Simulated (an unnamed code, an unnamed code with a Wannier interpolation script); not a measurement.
## AcOCl (P4/nmm): quasiparticle bands by Wannier interpolation

Wanted: quasiparticle gap and band widths of AcOCl (P4/nmm) over the whole zone.

Calculated with the unnamed code; LDA, Wannier functions and G0W0, plane waves, PAW.

The database entry behind the starting cell is an old determination (1949), so it need not match the best structure at ambient conditions.

## Step 1: Set-up

It takes space group P4/nmm (No. 129, tetragonal). Conventional cell: a = 4.250 Å, b = 4.250 Å, c = 7.080 Å, α = 90.00°, β = 90.00°, γ = 90.00°. Nearest to Ac lie 4 O at 2.48 Å and 6 Cl at 3.26 to 3.82 Å. Nearest to Cl lie 6 Ac at 3.26 to 3.82 Å and 4 O at 3.32 Å. Nearest to O lie 4 Ac at 2.48 Å. Farther neighbours and most contacts between anions are not listed.

The cell and positions come from the Crystallography Open Database and are kept as given unless a step says otherwise. Spin-orbit coupling is left out unless a step names it. The default PAW set here is soft_2. Its files were made with PBE.

## Step 2: LDA bands

Levels along a band path, at the cheap level, show where the edges lie and whether the meshes to come will hold them.

This step: DFT, LDA, plane waves, PAW.

input.yaml reads:

```yaml
crystal:
  lattice:
    - [4.25, 0.0, 0.0]
    - [0.0, 4.25, 0.0]
    - [0.0, 0.0, 7.08]
  atoms:
    - { symbol: Ac, position: [0.0, 0.5, 0.18] }
    - { symbol: Ac, position: [0.5, 0.0, 0.82] }
    - { symbol: Cl, position: [0.0, 0.5, 0.64] }
    - { symbol: Cl, position: [0.5, 0.0, 0.36] }
    - { symbol: O, position: [0.0, 0.0, 0.0] }
    - { symbol: O, position: [0.5, 0.5, 0.0] }
kpoints:
  mp_grid: { grid: [4, 4, 2] }
  band_path:
    path:
      - [[0.0, 0.0, 0.0], [0.0, 0.5, 0.0], [0.5, 0.5, 0.0], [0.0, 0.0, 0.0], [0.0, 0.0, 0.5], [0.0, 0.5, 0.5], [0.5, 0.5, 0.5], [0.0, 0.0, 0.5]]
      - [[0.0, 0.5, 0.0], [0.0, 0.5, 0.5]]
      - [[0.5, 0.5, 0.0], [0.5, 0.5, 0.5]]
    npoints: 10
hamiltonian:
  xc: lda
scf:
  occupations: { method: fermi_dirac, width: 0.02 }
  n_extra_bands: 68
output:
  eigenvalues: true
  fatbands: true
  write_density: true
  write_potential: true
  elf: true
  volumetric_format: npy
```

Run with:

```bash
$ dft run input.yaml --threads 16 --pin off --max-ram 27648MiB --backend cpu --events-out ev --progress --plain --runs-dir out
```

Numbers of over 12 decimals in the logs are rounded to 6 here.

The log of the run:

```text
Ac: projections on atomic orbitals take those of the free atom [Xe 4f14] 5d10 5f0 6s2 6p6 6d1 7s2, of charge +0.00 (hamiltonian.pseudopotentials.projection_atoms); the dataset's partial waves leave at most 8.6e-6 of an orbital's norm unspanned inside its sphere
scf.n_extra_bands = 68 over 34 filled bands (N_el = 68.0): the run solves 102 bands
Engine: dft, aarch64-unknown-linux-gnu
Pseudopotentials: kind: paw
Pseudopotential: Ac, paw, valence charge 21, recommended cutoff 590 eV (normal), Ac.paw
Pseudopotential: Cl, paw, valence charge 7, recommended cutoff 420 eV (normal), Cl.paw
Pseudopotential: O, paw, valence charge 6, recommended cutoff 420 eV (normal), O.paw
Functional definition: SPW92
  exchange = slater_x
  correlation = pw_c
Crystal: 6 atoms, lattice volume = 127.883 Å³
Basis set: ecut = 590 eV, 4193 PW (Γ)
Bands: 102, of which v1, the nominal top of the filled ones, is band 34 counted from 1 (33 counted from 0)
Symmetry: 16 space group operations
Space group: P4/nmm (ITA 129), of the structure as read, at distance tolerance 5.0e-5 Å
k-points: 12 of 32
Non-local potential: Ac, projectors of the file, l = 0: 3, l = 1: 3, l = 2: 3, l = 3: 3
Non-local potential: Cl, projectors of the file, l = 0: 2, l = 1: 2, l = 2: 2
Non-local potential: O, projectors of the file, l = 0: 2, l = 1: 2, l = 2: 1
PAW form: soft (Blöchl's): semilocal exchange-correlation on the pseudo side does not see the compensation charge
PAW frozen core: Ac, regenerated for the run's functional, and the local potential with it (the file was generated under x = pbe(κ = 0.804, μ = 0.219515), c = pbe(β = 0.066725))
PAW frozen core: Cl, regenerated for the run's functional, and the local potential with it (the file was generated under x = pbe(κ = 0.804, μ = 0.219515), c = pbe(β = 0.066725))
PAW frozen core: O, regenerated for the run's functional, and the local potential with it (the file was generated under x = pbe(κ = 0.804, μ = 0.219515), c = pbe(β = 0.066725))
PAW one-centre angular grid: Ac, 590 points (default); XC on 64 Gauss nodes
PAW one-centre angular grid: Cl, 110 points (default); XC on 64 Gauss nodes
PAW one-centre angular grid: O, 110 points (default); XC on 64 Gauss nodes
Initial density: superposition of atomic densities (chi_scale 0.1, normalization cell, long waves kept (reshape's long-wave potential 0.03 eV rms))
Initial wavefunctions: pseudopotential atomic-orbital guess
Functional: x = slater, c = lda
SCF iter   1: F=—  HF=-34570.634617 eV  |F-HF|=—  |Δ(HF+E_count)|=         —  Δρ=6.98e-2  dr2=1.56e1  ethr=3.10e-3  ⟨swp⟩=7.8  Hψ=7110  notcnv=0  defer=471
preconditioner: auto → Resta (q_TF=auto, 2.456 Å⁻¹)  ε∞=1.9  [insulator: Δε(μ)=2.464 eV  Ē_g=22.655 eV  σ=0.020 eV  W_gap=1.00  n_scr=36 (ndim 8)  ℏωp=21.8 eV  f_vac=0.000  D(μ)=0.00/eV (n_scr^D=0)  ε∞_Penn≈1.9]
SCF iter   2: F=—  HF=-34566.781917 eV  |F-HF|=—  |Δ(HF+E_count)|=    3.85e0  Δρ=3.19e-2  dr2=3.81e0  ethr=3.10e-3  ⟨swp⟩=3.0  Hψ=1752  notcnv=0  defer=754
SCF iter   3: F=—  HF=-34565.588681 eV  |F-HF|=—  |Δ(HF+E_count)|=    1.19e0  Δρ=9.81e-3  dr2=5.59e-1  ethr=3.10e-3  ⟨swp⟩=2.1  Hψ=1482  notcnv=0  defer=752
SCF iter   4: F=—  HF=-34565.409396 eV  |F-HF|=—  |Δ(HF+E_count)|=   1.79e-1  Δρ=4.58e-3  dr2=3.80e-2  ethr=8.22e-4  ⟨swp⟩=2.6  Hψ=1202  notcnv=0  defer=748
SCF iter   5: F=—  HF=-34565.396613 eV  |F-HF|=—  |Δ(HF+E_count)|=   1.28e-2  Δρ=1.21e-3  dr2=1.57e-3  ethr=5.59e-5  ⟨swp⟩=2.1  Hψ=1172  notcnv=0  defer=752
SCF iter   6: F=—  HF=-34565.396263 eV  |F-HF|=—  |Δ(HF+E_count)|=   3.50e-4  Δρ=2.01e-4  dr2=3.41e-5  ethr=2.31e-6  ⟨swp⟩=2.0  Hψ=935  notcnv=0  defer=752
SCF iter   7: F=—  HF=-34565.396311 eV  |F-HF|=—  |Δ(HF+E_count)|=   4.83e-5  Δρ=3.98e-5  dr2=1.30e-6  ethr=5.02e-8  ⟨swp⟩=2.0  Hψ=904  notcnv=0  defer=752
SCF iter   8: F=-34565.396312 eV  HF=-34565.396312 eV  |F-HF|=1.75e-8  |Δ(HF+E_count)|=   4.29e-7  Δρ=6.38e-6  dr2=4.83e-8  ethr=1.47e-10  ⟨swp⟩=14.7  Hψ=10638  notcnv=0
SCF 1 converged in 8 iterations: F = -34565.396312 eV  dr2 = 4.83e-8
[...]
NSCF: frozen V_eff on 93 k-points
SCF converged after 8 iterations
Free energy (F): -34565.396312 eV
Harris-Foulkes:  -34565.396312 eV  (|F-HF|=1.75e-8)
Internal energy: -34565.396312 eV  (E = F + TS)
E sigma→0 (E₀):  -34565.396312 eV
Fermi energy:    10.966791 eV
--- Per-component energies (eV) ---
  E_band       = -1234.759299
  E_kinetic    = 1469.143384
  E_local      = -8484.444528  (includes V_loc(G=0)·N_el)
  E_nonlocal   = 1437.760635
  E_hartree    = 3088.189803
  E_xc         = -1587.193368
  E_vxc        = -884.680152  (∫ρ·V_xc dr)
  E_paw        = -24139.176355  (= ΣΔE_a)
  E_vpaw       = -948.918261  (= ΣTr[D̂ρ^β])
  E_aug_tail   = 0.001932  (compensation charges beyond the density's cutoff)
  E_ewald      = -6350.971835
  E_core_change = 1.294021  (= ΣΔE_core)
  E_smearing   = -0.000000  (= −TS)
  E_closure    = 0.000000  (closes the sum)
  Σ components = -34565.396312   (vs F -34565.396312, Δ=0.00e0)
--- Band table (eV; the first three rows and the last of 12) ---
  k-point 0: bands = [... 30 lower, 7.7347, 8.4698, 8.8905, 8.8905, 12.9757, 13.5647, 14.4562, 14.8425, ... 64 higher]
  k-point 1: bands = [... 30 lower, 7.7840, 7.9210, 8.8146, 8.8146, 13.8122, 13.9169, 14.5620, 14.9767, ... 64 higher]
  k-point 2: bands = [... 30 lower, 7.6420, 8.2933, 8.5449, 8.5648, 13.9821, 14.5515, 14.7036, 14.9835, ... 64 higher]
  k-point 11: bands = [... 30 lower, 8.3686, 8.3686, 8.6951, 8.6951, 15.3918, 15.3918, 15.5557, 15.5557, ... 64 higher]
```

Wall time 18 s (16 threads of Arm Neoverse N1, shared host); peak memory 2.3 GiB.

Numbers from this step:

```
filled bands         : 34
gap                  : 4.063 eV
valence top at       : k = (0.300, 0.300, 0.500)
conduction bottom at : Γ
least direct gap     : 4.085 eV
```

The gap is indirect, with the least direct gap 0.02 eV higher.

Electronic bands along the path, in eV, zero at the top of the highest nominally filled band:

| point | band 31 | band 32 | band 33 | band 34 | band 35 | band 36 | band 37 | band 38 |
| --- | --- | --- | --- | --- | --- | --- | --- | --- |
| Γ | -1.18 | -0.44 | -0.02 | -0.02 | 4.06 | 4.65 | 5.54 | 5.93 |
| halfway | -1.27 | -0.62 | -0.37 | -0.35 | 5.07 | 5.64 | 5.79 | 6.07 |
| X | -1.06 | -1.06 | -0.44 | -0.44 | 5.41 | 5.41 | 5.90 | 5.90 |
| halfway | -0.69 | -0.69 | -0.32 | -0.32 | 5.70 | 5.70 | 6.00 | 6.00 |
| M | -0.62 | -0.62 | -0.19 | -0.19 | 5.96 | 5.96 | 6.57 | 6.57 |
| halfway | -0.94 | -0.93 | -0.56 | 0.00 | 5.76 | 5.86 | 5.89 | 5.99 |
| Γ | -1.18 | -0.44 | -0.02 | -0.02 | 4.06 | 4.65 | 5.54 | 5.93 |
| halfway | -1.16 | -0.69 | -0.06 | -0.06 | 4.31 | 5.04 | 5.72 | 5.99 |
| Z | -1.13 | -0.99 | -0.10 | -0.10 | 4.90 | 5.00 | 5.65 | 6.06 |
| halfway | -1.29 | -0.39 | -0.36 | -0.01 | 5.24 | 5.59 | 6.13 | 6.22 |
| R | -0.67 | -0.67 | -0.48 | -0.48 | 5.47 | 5.47 | 6.64 | 6.64 |
| halfway | -0.59 | -0.59 | -0.31 | -0.31 | 5.96 | 5.96 | 6.74 | 6.74 |
| A | -0.54 | -0.54 | -0.22 | -0.22 | 6.48 | 6.48 | 6.64 | 6.64 |
| halfway | -0.88 | -0.47 | -0.31 | -0.01 | 5.95 | 5.95 | 6.14 | 6.34 |
| Z | -1.13 | -0.99 | -0.10 | -0.10 | 4.90 | 5.00 | 5.65 | 6.06 |
| jump to X | -1.06 | -1.06 | -0.44 | -0.44 | 5.41 | 5.41 | 5.90 | 5.90 |
| halfway | -0.84 | -0.84 | -0.46 | -0.46 | 5.44 | 5.44 | 6.34 | 6.34 |
| R | -0.67 | -0.67 | -0.48 | -0.48 | 5.47 | 5.47 | 6.64 | 6.64 |
| jump to M | -0.62 | -0.62 | -0.19 | -0.19 | 5.96 | 5.96 | 6.57 | 6.57 |
| halfway | -0.62 | -0.62 | -0.21 | -0.21 | 6.24 | 6.24 | 6.52 | 6.52 |
| A | -0.54 | -0.54 | -0.22 | -0.22 | 6.48 | 6.48 | 6.64 | 6.64 |

ELF in the ac plane at fractional y = 0.000, with atoms of Ac and Cl and O within 0.2 Å of it. It is the smooth field of the valence electrons, not physical close to the nuclei.

Ten even steps from '0' (0.01) to '9' (0.87), each cell a mean:
```
68842578742697
99634777763379
86337621375247
42157400167313
10167400167410
00158743577400
00047877786200
00013566652000
00000122210000
00000122110000
00013677653100
00147999986300
00379999998620
01489976899730
01589953799730
00489986899720
00258999998410
00026899974100
32101466531012
76410112100256
98741000002589
78862000003798
47961134213796
```
Columns run along a (4.2 Å), rows up along c (7.1 Å). Atoms in or near the plane, at fractional coordinates: Ac at (0.50, 0.82), Cl at (0.50, 0.36), O at (0.00, 0.00).

Electrostatic potential energy in the ac plane at fractional y = 0.000, with atoms of Ac and Cl and O within 0.2 Å of it. With pseudopotentials it is smooth inside the atoms' cores, unlike the true potential.

Values in eV, 23 rows by 14 columns, each cell a mean:
```
-37 -24   1   9   5  -3 -10 -13  -8   0   7  10 -10 -29
-14  -4   9   6  -4 -24 -55 -67 -44 -15   0   8   5  -9
 12  12   9   1 -18 -69 -69 -48 -77 -48 -10   5  11  12
 14  12   8  -2 -31 -81 -25  12 -58 -67 -18   3  10  13
 13  12   8  -2 -27 -81 -37   6 -64 -64 -16   3  10  13
 13  12   9   2 -13 -53 -77 -76 -73 -35  -7   5  10  12
 13  12  10   6  -2 -17 -36 -44 -29 -10   1   8  11  13
 14  13  12  10   6   2  -3  -5  -2   4   8  11  12  13
 14  14  13  12  10   8   7   6   7   9  11  12  13  14
 15  14  14  14  13  12  11  11  11  12  13  14  14  15
 15  15  15  14  14  12  11  11  12  13  14  14  15  15
 15  15  15  14  13   9   3   1   5  10  13  15  15  15
 15  15  15  13   9  -7 -22 -27 -18   1  11  14  15  15
 14  14  14  12   2 -24 -40 -44 -37 -14   7  13  14  14
 14  14  14  11  -1 -30 -44 -48 -41 -19   5  13  14  14
 13  14  14  12   3 -23 -39 -42 -35 -12   7  13  14  13
 13  13  13  13  10  -2 -16 -20 -12   4  11  13  13  13
 13  13  14  14  13  10   6   4   7  11  13  14  14  13
 13  13  14  14  14  14  13  13  13  14  14  14  14  13
 13  14  15  15  15  14  14  14  14  14  15  15  14  13
 -1   6  14  15  14  14  13  13  13  14  15  15  12   3
-30 -19   6  14  13  12  11  10  11  12  14  13  -4 -24
-46 -31  -3  12  11   8   6   5   6   9  12  11 -15 -37
```
Columns run along a (4.2 Å; values clipped at the 3rd and 97th percentile), rows up along c (7.1 Å). Atoms in or near the plane, at fractional coordinates: Ac at (0.50, 0.82), Cl at (0.50, 0.36), O at (0.00, 0.00).

## Step 3: Wannier functions (Ac:6d Ac:5f Cl:3p O:2p) on 8×8×4

Localised functions give a small Hamiltonian that interpolates between mesh points at no cost.

This step: maximally localised Wannier functions, LDA, plane waves, PAW.

input.yaml, the sections that differ from step 2:

```yaml
kpoints:
  mp_grid: { grid: [4, 4, 2] }
scf:
  occupations: { method: fixed }
  n_extra_bands: 68
output:
  wannier:
    kmesh: [8, 8, 4]
    projections:
      - { species: Ac, l: d, shell: 6 }
      - { species: Ac, l: f, shell: 5 }
      - { species: Cl, l: p, shell: 3 }
      - { species: O, l: p, shell: 2 }
    minimise: true
    write_hr: true
    seedname: w
    conv_tol: 1.0e-07
    max_iter: 4000
    disentanglement:
      window: [5.3, 20.46]
      frozen_window: [5.3, 13.48]
      conv_tol: 1.0e-08
# crystal, hamiltonian: as in step 2
```

The log of the run:

```text
[...]
Crystal: 6 atoms, lattice volume = 127.883 Å³
Basis set: ecut = 590 eV, 4193 PW (Γ)
Bands: 102, of which v1, the nominal top of the filled ones, is band 34 counted from 1 (33 counted from 0)
Symmetry: 16 space group operations
[...]
k-points: 12 of 32
[...]
SCF iter   1: F=—  HF=-34570.641623 eV  |F-HF|=—  |Δ(HF+E_count)|=         —  Δρ=7.06e-2  dr2=1.60e1  ethr=3.10e-3  ⟨swp⟩=6.2  Hψ=4424  notcnv=0  defer=765
[...]
SCF iter   9: F=-34565.396312 eV  HF=-34565.396312 eV  |F-HF|=3.93e-10  |Δ(HF+E_count)|=   3.10e-7  Δρ=3.87e-6  dr2=1.81e-8  ethr=1.47e-10  ⟨swp⟩=16.4  Hψ=12152  notcnv=0
SCF 1 converged in 9 iterations: F = -34565.396312 eV  dr2 = 1.81e-8
[...]
NSCF: frozen V_eff on 49 k-points
the Wannier pass solved 49 of the 256 points of its mesh, and has the states at the others by symmetry: states obtained by the crystal's operations at points that were solved too leave a residual of 8.27e-13 eV (read by the count's bands and the next), within 6.67e-6 eV
SCF converged after 9 iterations
Free energy (F): -34565.396312 eV
[...]
Internal energy: -34565.396312 eV  (E = F + TS)
E sigma→0 (E₀):  -34565.396312 eV
Fermi energy:    8.911866 eV
[...]
--- Band table (eV; the first three rows and the last of 12) ---
  k-point 0: bands = [... 30 lower, 7.7347, 8.4698, 8.8905, 8.8905, 12.9757, 13.5647, 14.4562, 14.8425, ... 64 higher]
  k-point 1: bands = [... 30 lower, 7.7840, 7.9210, 8.8146, 8.8146, 13.8122, 13.9169, 14.5620, 14.9767, ... 64 higher]
  k-point 2: bands = [... 30 lower, 7.6419, 8.2933, 8.5449, 8.5648, 13.9821, 14.5515, 14.7036, 14.9835, ... 64 higher]
  k-point 11: bands = [... 30 lower, 8.3686, 8.3686, 8.6951, 8.6951, 15.3918, 15.3918, 15.5558, 15.5558, ... 64 higher]
Wannier search: line search 1 of at most 4000: gauge-dependent spread (as the search counts it) 18.2507489 Å², largest recent change 6.0e0 Å² and fall left 3.9e-2 Å² against conv_tol 1.0e-7 Å², 0 stops escaped
WARN: <dir> 4872 periodic images of 4768 elements of H(R) lie 4.88e-4 to 1.95e-3 Å beyond their element's nearest image, near the 9.77e-4 Å window within which an element is shared among its images; whether they share it moves the interpolated H(k) by 1.1e-2 eV (Frobenius norm, root mean square over the Brillouin zone); at the model's own mesh points H(k) does not change
```

Run time: 40 s. Hardware: 16 threads; peak memory 2.6 GiB; 7.6 min of CPU time.

w.win, one line in 2:

```text
! dft wannier90 interface
! states of the run's bands (counted from 1): 1-64
num_wann  = 36
conv_tol = 1e-7
dis_win_min = 5.3
dis_froz_min = 5.3
dis_num_iter = 10000
guiding_centres = true

Ang
                      0.0                     4.25                      0.0
end unit_cell_cart
begin atoms_frac
Ac                       0.5                      0.0                     0.82
Cl                       0.5                      0.0                     0.36
O                        0.5                      0.5                      0.0
```

Numbers from this step:

* gauge-invariant spread: 63.77 Å²
* diagonal spread: 0.06179 Å²
* off-diagonal spread: 10.20 Å²
* total spread: 74.03 Å²
* least projectability: 0.3786
* localisation steps: 51
* disentanglement steps: 711
* r.m.s. interpolation error: 6.08e-4 eV
* r.m.s. error near the gap: 6.71e-4 eV

Near the gap the model misses directly solved bands by 0.7 meV r.m.s. and by 6 meV at most in the window tested. This tests the starting bands, not the corrections carried with them.

Wannier functions, by row:

| function | x (Å) | y (Å) | z (Å) | spread (Å²) | nearest atom | distance (Å) |
| --- | --- | --- | --- | --- | --- | --- |
| 1 | 0.003 | 2.126 | 0.606 | 1.888 | Ac1 | 0.668 |
| 2 | -0.003 | 2.125 | 2.136 | 2.573 | Ac1 | 0.862 |
| 3 | 0 | 2.124 | 2.136 | 2.573 | Ac1 | 0.862 |
| 4 | 0.616 | 2.402 | 1.411 | 2.121 | Ac1 | 0.689 |
| 5 | 0.592 | 1.767 | 1.414 | 2.049 | Ac1 | 0.706 |
| 6 | 2.126 | -0.003 | 6.474 | 1.888 | Ac2 | 0.668 |
| 7 | 2.124 | 0 | 4.944 | 2.573 | Ac2 | 0.862 |
| 8 | 2.125 | 0.003 | 4.944 | 2.573 | Ac2 | 0.862 |
| 9 | 2.153 | 0.637 | 5.687 | 2.263 | Ac2 | 0.648 |
| 10 | 2.683 | 0.428 | 5.665 | 1.995 | Ac2 | 0.717 |
| 11 | 0.114 | 1.49 | 1.398 | 2.237 | Ac1 | 0.657 |
| 12 | -0.637 | 2.167 | 1.394 | 2.261 | Ac1 | 0.649 |
| 13 | 0.203 | 2.753 | 1.405 | 2.182 | Ac1 | 0.673 |
| 14 | 0.002 | 2.126 | 0.986 | 5.237 | Ac1 | 0.289 |
| 15 | 0.004 | 2.127 | 1.004 | 1.65 | Ac1 | 0.271 |
| 16 | -0.417 | 2.689 | 1.415 | 2.002 | Ac1 | 0.715 |
| 17 | -0.478 | 1.604 | 1.415 | 1.972 | Ac1 | 0.721 |
| 18 | 2.755 | -0.189 | 5.676 | 2.193 | Ac2 | 0.67 |
| 19 | 1.596 | 0.468 | 5.665 | 1.975 | Ac2 | 0.72 |
| 20 | 2.416 | -0.613 | 5.669 | 2.109 | Ac2 | 0.692 |
| 21 | 2.126 | -0.002 | 6.094 | 5.237 | Ac2 | 0.289 |
| 22 | 2.126 | -0.004 | 6.076 | 1.65 | Ac2 | 0.271 |
| 23 | 1.779 | -0.596 | 5.666 | 2.06 | Ac2 | 0.703 |
| 24 | 1.491 | -0.129 | 5.681 | 2.23 | Ac2 | 0.659 |
| 25 | 0 | 2.125 | 4.456 | 1.456 | Cl3 | 0.075 |
| 26 | 0 | 2.125 | 4.511 | 1.381 | Cl3 | 0.02 |
| 27 | 0 | 2.125 | 4.511 | 1.381 | Cl3 | 0.02 |
| 28 | 2.125 | 0 | 2.624 | 1.456 | Cl4 | 0.075 |
| 29 | 2.125 | 0 | 2.569 | 1.381 | Cl4 | 0.02 |
| 30 | 2.125 | 0 | 2.569 | 1.381 | Cl4 | 0.02 |
| 31 | 0.073 | 0 | -0.046 | 1.311 | O5 | 0.087 |
| 32 | -0.073 | 0 | -0.046 | 1.311 | O5 | 0.087 |
| 33 | 0 | 0.001 | 0.092 | 1.43 | O5 | 0.092 |
| 34 | 2.198 | 2.125 | 0.046 | 1.311 | O6 | 0.087 |
| 35 | 2.052 | 2.125 | 0.046 | 1.311 | O6 | 0.087 |
| 36 | 2.125 | 2.124 | -0.092 | 1.43 | O6 | 0.092 |

Frozen up to 4.56 eV; above it the model need not follow the bands. Electronic bands along the path, in eV, zero at the valence-band top:

| point | band 31 | band 32 | band 33 | band 34 | band 35 | band 36 | band 37 | band 38 |
| --- | --- | --- | --- | --- | --- | --- | --- | --- |
| Γ | -1.18 | -0.44 | -0.02 | -0.02 | 4.06 | 5.93 | 6.10 | 6.10 |
| halfway | -1.27 | -0.62 | -0.37 | -0.35 | 5.08 | 5.76 | 6.28 | 6.55 |
| X | -1.06 | -1.06 | -0.44 | -0.44 | 5.41 | 5.41 | 6.27 | 6.27 |
| halfway | -0.69 | -0.69 | -0.32 | -0.32 | 5.80 | 5.80 | 6.34 | 6.34 |
| M | -0.62 | -0.62 | -0.19 | -0.19 | 6.32 | 6.32 | 6.58 | 6.58 |
| halfway | -0.94 | -0.93 | -0.56 | 0.00 | 5.93 | 5.99 | 6.09 | 6.52 |
| Γ | -1.18 | -0.44 | -0.02 | -0.02 | 4.06 | 5.93 | 6.10 | 6.10 |
| halfway | -1.16 | -0.69 | -0.06 | -0.06 | 4.31 | 5.72 | 5.99 | 6.29 |
| Z | -1.13 | -0.99 | -0.10 | -0.10 | 4.90 | 5.00 | 6.06 | 6.41 |
| halfway | -1.29 | -0.39 | -0.36 | -0.01 | 5.30 | 5.65 | 6.13 | 6.24 |
| R | -0.67 | -0.67 | -0.48 | -0.48 | 5.48 | 5.48 | 6.64 | 6.64 |
| halfway | -0.59 | -0.59 | -0.31 | -0.31 | 6.00 | 6.00 | 6.75 | 6.75 |
| A | -0.54 | -0.54 | -0.22 | -0.22 | 6.48 | 6.48 | 6.81 | 6.81 |
| halfway | -0.88 | -0.47 | -0.31 | -0.01 | 5.95 | 6.16 | 6.32 | 6.34 |
| Z | -1.13 | -0.99 | -0.10 | -0.10 | 4.90 | 5.00 | 6.06 | 6.41 |
| jump to X | -1.06 | -1.06 | -0.44 | -0.44 | 5.41 | 5.41 | 6.27 | 6.27 |
| halfway | -0.84 | -0.84 | -0.46 | -0.46 | 5.45 | 5.45 | 6.60 | 6.60 |
| R | -0.67 | -0.67 | -0.48 | -0.48 | 5.48 | 5.48 | 6.64 | 6.64 |
| jump to M | -0.62 | -0.62 | -0.19 | -0.19 | 6.32 | 6.32 | 6.58 | 6.58 |
| halfway | -0.62 | -0.62 | -0.21 | -0.21 | 6.52 | 6.52 | 6.55 | 6.55 |
| A | -0.54 | -0.54 | -0.22 | -0.22 | 6.48 | 6.48 | 6.81 | 6.81 |

The same for Kohn-Sham, solved directly:

| point | band 31 | band 32 | band 33 | band 34 | band 35 | band 36 | band 37 | band 38 |
| --- | --- | --- | --- | --- | --- | --- | --- | --- |
| Γ | -1.18 | -0.44 | -0.02 | -0.02 | 4.06 | 4.65 | 5.54 | 5.93 |
| X | -1.06 | -1.06 | -0.44 | -0.44 | 5.41 | 5.41 | 5.90 | 5.90 |
| M | -0.62 | -0.62 | -0.19 | -0.19 | 5.96 | 5.96 | 6.57 | 6.57 |
| Γ | -1.18 | -0.44 | -0.02 | -0.02 | 4.06 | 4.65 | 5.54 | 5.93 |
| Z | -1.13 | -0.99 | -0.10 | -0.10 | 4.90 | 5.00 | 5.65 | 6.06 |
| R | -0.67 | -0.67 | -0.48 | -0.48 | 5.47 | 5.47 | 6.64 | 6.64 |
| A | -0.54 | -0.54 | -0.22 | -0.22 | 6.48 | 6.48 | 6.64 | 6.64 |
| Z | -1.13 | -0.99 | -0.10 | -0.10 | 4.90 | 5.00 | 5.65 | 6.06 |
| X | -1.06 | -1.06 | -0.44 | -0.44 | 5.41 | 5.41 | 5.90 | 5.90 |
| R | -0.67 | -0.67 | -0.48 | -0.48 | 5.47 | 5.47 | 6.64 | 6.64 |
| M | -0.62 | -0.62 | -0.19 | -0.19 | 5.96 | 5.96 | 6.57 | 6.57 |
| A | -0.54 | -0.54 | -0.22 | -0.22 | 6.48 | 6.48 | 6.64 | 6.64 |

(Continued in part 2 of 2.)

[Paths, hosts, dates, memory and timing lines, banners, echoed tables and standing remarks are left out of the program output.]

[Logs are printed without paths, hosts, clocks, repeated set-up lines and the standing remarks that a program may print on its own settings, such as how far it seeks lower states.]

[Runs of the session that timed out or met a known fault of the program may be left out.]

[Hosts, paths, dates, database ids (printed as entryN), source tags and the programs' standing remarks are cut or masked in the printed files.]
